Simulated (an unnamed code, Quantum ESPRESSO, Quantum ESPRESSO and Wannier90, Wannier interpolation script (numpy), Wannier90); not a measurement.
# VAu4: anomalous Hall and Nernst conductivities from Wannier functions

Wanted: a Wannier model of VAu4 with spin–orbit coupling, checked against the run, and its Hall response.

Main program and level: Quantum ESPRESSO and Wannier90; PBE, plane waves, spinors with spin–orbit coupling; Wannier interpolation.

## 1. Set-up

Symmetry: I4/m, No. 87, tetragonal system. The conventional cell has a = 6.491 Å, b = 6.491 Å, c = 4.030 Å, α = 90.00°, β = 90.00°, γ = 90.00°. Nearest to V lie 12 Au at 2.86 to 2.90 Å. Au has 9 Au at 2.83 to 2.98 Å and 3 V at 2.86 to 2.90 Å nearest. Farther neighbours are not listed.

Structure file:

```cif
data_structure
_symmetry_space_group_name_H-M 'I4/m'
_symmetry_Int_Tables_number 87
_cell_length_a 6.4911
_cell_length_b 6.4911
_cell_length_c 4.0301
_cell_angle_alpha 90.000
_cell_angle_beta 90.000
_cell_angle_gamma 90.000
_cell_volume 169.80
loop_
_atom_site_label
_atom_site_type_symbol
_atom_site_symmetry_multiplicity
_atom_site_Wyckoff_symbol
_atom_site_fract_x
_atom_site_fract_y
_atom_site_fract_z
_atom_site_occupancy
V1 V 2 a 0.00000 0.00000 0.00000 1
Au1 Au 8 h 0.20474 0.39658 0.00000 1
```

The cell is taken from the Materials Project. The cell comes from a database of computed structures and need not be a phase that has been made.

## 2. SCF on spinors

Anomalous and spin Hall currents need spin–orbit coupling here, so the states are spinors from the start. The run fixes the density and the energy scale for the windows of the Wannier step. With the coupling on, the direction of the moments lowers the symmetry and decides which components may be finite.

Starting order: parallel moments, majority spin along (0.00, 0.00, 1.00).

Input file scf.in:

```
&control
  calculation = 'scf', prefix = 'w', outdir = './tmp', pseudo_dir = './pseudo'
/
&system
  ibrav = 0, nat = 5, ntyp = 2
  ecutwfc = 71
  occupations = 'smearing', smearing = 'fd', degauss = 0.003675
  nbnd = 133
  noncolin = .true., lspinorb = .true.
  starting_magnetization(1) = 0.173, angle1(1) = 0.0000, angle2(1) = 0.0000
/
&electrons
  conv_thr = 1e-09, mixing_beta = 0.4, mixing_mode = 'plain', electron_maxstep = 100
/
CELL_PARAMETERS angstrom
 -3.24552517 3.24552517 2.01502802
 3.24552517 -3.24552517 2.01502802
 3.24552517 3.24552517 -2.01502802
ATOMIC_SPECIES
 V 1.0 V.upf
 Au 1.0 Au.upf
ATOMIC_POSITIONS crystal
 V 0.00000000 0.00000000 0.00000000
 Au 0.60341642 0.20474355 0.80815997
 Au 0.39658358 0.79525645 0.19184003
 Au 0.20474355 0.39658358 0.60132713
 Au 0.79525645 0.60341642 0.39867287
K_POINTS automatic
 6 6 6 0 0 0
```

Launch:

```console
$ OMP_NUM_THREADS=1 mpirun -n 8 pw.x -nk 8 -in scf.in > scf.out
```

What it wrote:

```text
[excerpt: banner, timings and solver notes left out]
Program PWSCF v.7.5 starts
     bravais-lattice index     =            0
     lattice parameter (alat)  =       9.4726  a.u.
     unit-cell volume          =     572.9380 (a.u.)^3
     number of atoms/cell      =            5
     number of atomic types    =            2
     number of electrons       =        89.00
     number of Kohn-Sham states=          133
     kinetic-energy cutoff     =      71.0000  Ry
     charge density cutoff     =     284.0000  Ry
     scf convergence threshold =      1.0E-09
     mixing beta               =       0.4000
     number of iterations used =            8  plain     mixing
     Exchange-correlation= PBE
                           (   1   4   3   4   0   0   0)
     Noncollinear calculation with spin-orbit
     celldm(1)=   9.472638  celldm(2)=   0.000000  celldm(3)=   0.000000
     celldm(4)=   0.000000  celldm(5)=   0.000000  celldm(6)=   0.000000
     crystal axes: (cart. coord. in units of alat)
               a(1) = (  -0.647460   0.647460   0.401984 )
               a(2) = (   0.647460  -0.647460   0.401984 )
               a(3) = (   0.647460   0.647460  -0.401984 )
     reciprocal axes: (cart. coord. in units 2 pi/alat)
               b(1) = (  0.000000  0.772249  1.243830 )
               b(2) = (  0.772249  0.000000  1.243830 )
               b(3) = (  0.772249  0.772249  0.000000 )
     PseudoPot. # 1 for V  read from file:
     ./pseudo/V.upf
     Pseudo is Norm-conserving + core correction, Zval = 13.0
     Generated using ONCVPSP code by D. R. Hamann
     PseudoPot. # 2 for Au read from file:
     ./pseudo/Au.upf
     Pseudo is Norm-conserving + core correction, Zval = 19.0
     Generated using ONCVPSP code by D. R. Hamann
     atomic species   valence    mass     pseudopotential
     V                13.00     1.00000     V ( 1.00)
     Au               19.00     1.00000     Au( 1.00)
      8 Sym. Ops., with inversion, found
   Cartesian axes
     site n.     atom                  positions (alat units)
         1        V      tau(   1) = (   0.0000000   0.0000000   0.0000000  )
         2        Au     tau(   2) = (   0.2651265   0.7813759  -0.0000000  )
         3        Au     tau(   3) = (   0.3823334  -0.1339160   0.4019842  )
         4        Au     tau(   4) = (   0.5135439   0.2651265  -0.0000000  )
         5        Au     tau(   5) = (   0.1339160   0.3823334   0.4019842  )
     number of k points=    36  Fermi-Dirac smearing, width (Ry)=  0.0037
[... cut ...]
    32.6153  32.7900  33.6058  33.7601  34.1075  34.3024  35.0042  35.1029
    36.6686  36.8513  36.8842  37.0323  37.3127
          k = 0.3861 0.1287 0.0000 (  5781 PWs)   bands (ev):
   -86.2177 -86.2140 -86.2127 -86.2089 -86.2088 -86.2076 -86.2051 -86.2039
   -49.8970 -49.8957 -49.8924 -49.8910 -49.8793 -49.8780 -49.8604 -49.8590
   -45.7624 -43.7527 -33.4379 -33.4366 -33.4187 -33.4168 -33.3882 -33.3862
   -33.3693 -33.3683 -33.3450 -33.3419 -33.3275 -33.3268 -33.3020 -33.2964
   -33.2685 -33.2634 -19.9667 -19.6928 -19.3541 -17.7912 -17.5563 -17.3266
    11.0305  11.0735  12.6807  12.7218  12.7325  12.7792  12.9132  12.9257
    13.0378  13.0598  13.1809  13.1837  13.2400  13.2521  13.6372  13.6687
    13.8435  13.8482  14.4836  14.4948  14.7119  14.7140  14.8242  14.8759
    15.3399  15.3411  15.6153  15.6411  15.8014  15.8195  16.0448  16.0619
    16.1776  16.1782  16.4685  16.4752  16.5886  16.5942  16.9365  16.9535
    17.0514  17.0627  17.2823  17.2857  18.1777  18.7674  19.0294  19.3801
    19.4559  19.7440  20.5079  20.6146  20.7593  20.9692  21.1404  21.5889
    21.7138  22.3481  23.6665  23.9530  24.7375  24.9372  26.0259  26.2411
    27.3079  27.4526  27.7490  27.8832  28.2769  28.3614  28.7608  28.8517
    28.9426  29.1145  29.6681  29.7437  31.1427  31.3026  32.5037  32.5265
    33.3738  33.5650  34.0464  34.1222  34.6076  34.6676  34.8645  35.0339
    36.4458  36.6107  37.3030  37.3336  37.5433
     the Fermi energy is    19.4937 ev
!    total energy              =   -1329.24807459 Ry
     estimated scf accuracy    <          8.3E-10 Ry
     smearing contrib. (-TS)   =      -0.00268370 Ry
     internal energy E=F+TS    =   -1329.24539089 Ry
     The total energy is F=E-TS. E is the sum of the following terms:
     one-electron contribution =    -398.87071052 Ry
     hartree contribution      =     245.88936077 Ry
     xc contribution           =    -225.62771240 Ry
     ewald contribution        =    -950.63632875 Ry
     total magnetization       =    -0.00     0.00     1.97 Bohr mag/cell
     absolute magnetization    =     2.28 Bohr mag/cell
     convergence has been achieved in  21 iterations
     XML data file, charge density, pseudopotentials, collected wavefunctions
     Called by init_run:
     Called by electrons:
     Called by c_bands:
     Called by *egterg:
     Called by h_psi:
                                        0.00s GPU  (     441 calls)
     General routines
     Parallel routines
=------------------------------------------------------------------------------=
   JOB DONE.
=------------------------------------------------------------------------------=
=------------------------------------------------------------------------------=
   JOB DONE.
=------------------------------------------------------------------------------=
```

Elapsed: 12 min, on 8 MPI ranks of Arm Neoverse V2, shared host; 82 min of CPU time.

Numbers from this step:

```
Fermi energy           : 19.49 eV
magnetization          : 0, 0, 1.97 μB
absolute magnetization : 2.28 μB
```

Spin moment in the sphere by atom:

```
atom  x (μB)  y (μB)  z (μB)  size
  V1    0.00    0.00    1.90  1.90
 Au2    0.00    0.00   -0.01  0.01
 Au3    0.00    0.00   -0.01  0.01
 Au4    0.00    0.00   -0.01  0.01
 Au5    0.00    0.00   -0.01  0.01
```

The run ends ferromagnetic, in the typed pattern.

## 3. Reference path

A path that lies mostly off the mesh serves as the test of the interpolation.

Input file bands.in:

```
&control
  calculation = 'bands', prefix = 'w', outdir = './tmp', pseudo_dir = './pseudo', verbosity = 'low'
/
&system
  ibrav = 0, nat = 5, ntyp = 2
  ecutwfc = 71
  occupations = 'smearing', smearing = 'fd', degauss = 0.003675
  nbnd = 133
  noncolin = .true., lspinorb = .true.
  starting_magnetization(1) = 0.173, angle1(1) = 0.0000, angle2(1) = 0.0000
/
&electrons
  conv_thr = 1e-09, mixing_beta = 0.4, mixing_mode = 'plain', electron_maxstep = 100, diago_full_acc = .true.
/
CELL_PARAMETERS angstrom
 -3.24552517 3.24552517 2.01502802
 3.24552517 -3.24552517 2.01502802
 3.24552517 3.24552517 -2.01502802
ATOMIC_SPECIES
 V 1.0 V.upf
 Au 1.0 Au.upf
ATOMIC_POSITIONS crystal
 V 0.00000000 0.00000000 0.00000000
 Au 0.60341642 0.20474355 0.80815997
 Au 0.39658358 0.79525645 0.19184003
 Au 0.20474355 0.39658358 0.60132713
 Au 0.79525645 0.60341642 0.39867287
K_POINTS crystal_b
6
 0.00000000 0.00000000 0.00000000 10
 -0.50000000 0.50000000 -0.00000000 10
 -0.50000000 0.50000000 0.50000000 10
 0.00000000 0.00000000 0.00000000 10
 -0.34636786 -0.34636786 0.34636786 10
 -0.65363214 0.34636786 0.65363214 10
```

Launch:

```console
$ OMP_NUM_THREADS=1 mpirun -n 8 pw.x -nk 8 -in bands.in > bands.out
```

What it wrote:

```text
[excerpt: banner, timings and solver notes left out]
[banner, memory and clock lines left out]
     bravais-lattice index     =            0
     lattice parameter (alat)  =       9.4726  a.u.
     unit-cell volume          =     572.9380 (a.u.)^3
     number of atoms/cell      =            5
     number of atomic types    =            2
     number of electrons       =        89.00
     number of Kohn-Sham states=          133
     kinetic-energy cutoff     =      71.0000  Ry
     charge density cutoff     =     284.0000  Ry
     Exchange-correlation= PBE
[...]
17.1322  17.1458  17.7180  17.7890  17.8017  17.9325  18.0660  18.1256
    19.0473  19.2253  19.4998  19.6140  19.9345  19.9508  20.0555  20.8821
    21.1952  21.2727  21.5497  21.9610  25.9916  26.0058  26.1816  26.2723
    26.3253  26.5527  27.6077  27.9593  30.1873  30.2045  31.8664  31.9224
    31.9912  32.1074  32.6499  32.6558  32.8084  32.8917  33.1740  33.2479
    33.6139  33.6589  33.7140  33.7923  33.8490  33.9064  34.0747  34.1278
    34.2067  34.3126  35.7786  35.9623  36.6081
     XML data file, pseudopotentials, collected wavefunctions
                                        0.00s GPU  (     361 calls)
                                        0.00s GPU  (     361 calls)
```

The job ended after 5.3 min (8 MPI ranks; 39 min of CPU time).

## 4. States on the Wannier mesh

This interface needs every point of a uniform mesh, without symmetry, and many empty states for the outer window.

Input file nscf.in:

```
&control
  calculation = 'nscf', prefix = 'w', outdir = './tmp', pseudo_dir = './pseudo', verbosity = 'low'
/
&system
  ibrav = 0, nat = 5, ntyp = 2
  ecutwfc = 71
  occupations = 'smearing', smearing = 'fd', degauss = 0.003675
  nbnd = 222
  noncolin = .true., lspinorb = .true.
  starting_magnetization(1) = 0.173, angle1(1) = 0.0000, angle2(1) = 0.0000
  nosym = .true., noinv = .true.
/
&electrons
  conv_thr = 1e-09, mixing_beta = 0.4, mixing_mode = 'plain', electron_maxstep = 100, diago_full_acc = .true.
/
CELL_PARAMETERS angstrom
 -3.24552517 3.24552517 2.01502802
 3.24552517 -3.24552517 2.01502802
 3.24552517 3.24552517 -2.01502802
ATOMIC_SPECIES
 V 1.0 V.upf
 Au 1.0 Au.upf
ATOMIC_POSITIONS crystal
 V 0.00000000 0.00000000 0.00000000
 Au 0.60341642 0.20474355 0.80815997
 Au 0.39658358 0.79525645 0.19184003
 Au 0.20474355 0.39658358 0.60132713
 Au 0.79525645 0.60341642 0.39867287
K_POINTS crystal
64
 0.0000000000 0.0000000000 0.0000000000 0.01562500
 0.0000000000 0.0000000000 0.2500000000 0.01562500
 0.0000000000 0.0000000000 0.5000000000 0.01562500
 ... (the rest of the uniform mesh)
```

Launch:

```console
$ OMP_NUM_THREADS=1 mpirun -n 8 pw.x -nk 8 -in nscf.in > nscf.out
```

What it wrote:

```text
[excerpt: banner, timings and solver notes left out]
[banner, memory and clock lines left out]
     bravais-lattice index     =            0
     lattice parameter (alat)  =       9.4726  a.u.
     unit-cell volume          =     572.9380 (a.u.)^3
     number of atoms/cell      =            5
     number of atomic types    =            2
     number of electrons       =        89.00
     number of Kohn-Sham states=          222
     kinetic-energy cutoff     =      71.0000  Ry
     charge density cutoff     =     284.0000  Ry
[...]
51.4351  51.5038  51.6217  51.7177  52.2726  52.4323  52.9309  53.0349
    53.4174  53.5378  54.1612  54.2346  54.3722  54.4568  54.7486  54.9303
    55.2689  55.3508  55.3593  55.4868  55.7346  55.7953  56.4108  56.5974
    58.2478  58.4337  59.3757  59.4521  59.5384  59.5694  59.5913  59.6238
    59.6457  59.6971  60.2711  60.4940  60.7710  60.7827
     the Fermi energy is    19.5092 ev
     (compare with:    19.4937 eV, computed in scf)
     XML data file, pseudopotentials, collected wavefunctions
                                        0.00s GPU  (     284 calls)
                                        0.00s GPU  (     284 calls)
```

Wall time 11 min (8 MPI ranks); 89 min of CPU time.

## 5. Overlaps, projections and spin matrices

Overlaps between neighbouring points give spreads and the position operator; the spin matrices serve the spin current.

Input file pw2wan.in:

```
&inputpp
  outdir = './tmp', prefix = 'w', seedname = 'w'
  write_mmn = .true., write_amn = .true., write_spn = .true., spn_formatted = .true.
/
```

Launch:

```console
$ OMP_NUM_THREADS=1 mpirun -n 8 pw2wannier90.x -in pw2wan.in > pw2wannier90.out
```

What it wrote:

```text
[excerpt: banner, timings and solver notes left out]
[banner, memory and clock lines left out]
     Reading nscf_save data
     ./tmp/w.save/
     IMPORTANT: XC functional enforced from input :
     Exchange-correlation= PBE
                           (   1   4   3   4   0   0   0)
     Any further DFT definition will be discarded
     Please, verify this is what you really want
     Reading collected, re-writing distributed wavefunctions
      Spin CASE ( non-collinear )
  Wannier mode is: standalone
  -----------------
  *** Reading nnkp
  -----------------
[...]
0.000000    0.000000    0.000000  1  1  1    1.000000
[... cut ...]
  *** Compute  A projections
  Number of local k points =       64
  AMN calculated
  ---------------
  *** Compute  M
  ---------------
  Number of local k points =       64
  MMN calculated
  ------------------
  *** Compute  Spin
  ------------------
  Number of local k points =       64
  SPIN calculated
  *** Orbital terms are not computed
  *** SHC terms are not computed
  ----------------
  *** Write bands
  ----------------
  *** Plot info is not printed
  *** Parity info is not printed
  ------------
  *** Stop pp
  ------------
     Internal routines:
     Internal routines:
```

Wall time 2.2 min (8 MPI ranks).

(Part 1 of 4 ends here.)

[Logs and program files are shortened in this print: banners, set-up blocks, solver, clock and traceback lines can be left out without a mark of their own.]

[Logs are printed without paths, hosts, clocks, repeated set-up lines and the standing remarks that a program may print on its own settings, such as how far it seeks lower states.]

[Hosts, paths, dates, database ids (printed as entryN), source tags and the programs' standing remarks are cut or masked in the printed files.]

[Where a cell is said to come from a database of computed structures, the database is the Materials Project.]

[Lattice constants of own cells that a recipe calls measured were typed without a cited source.]
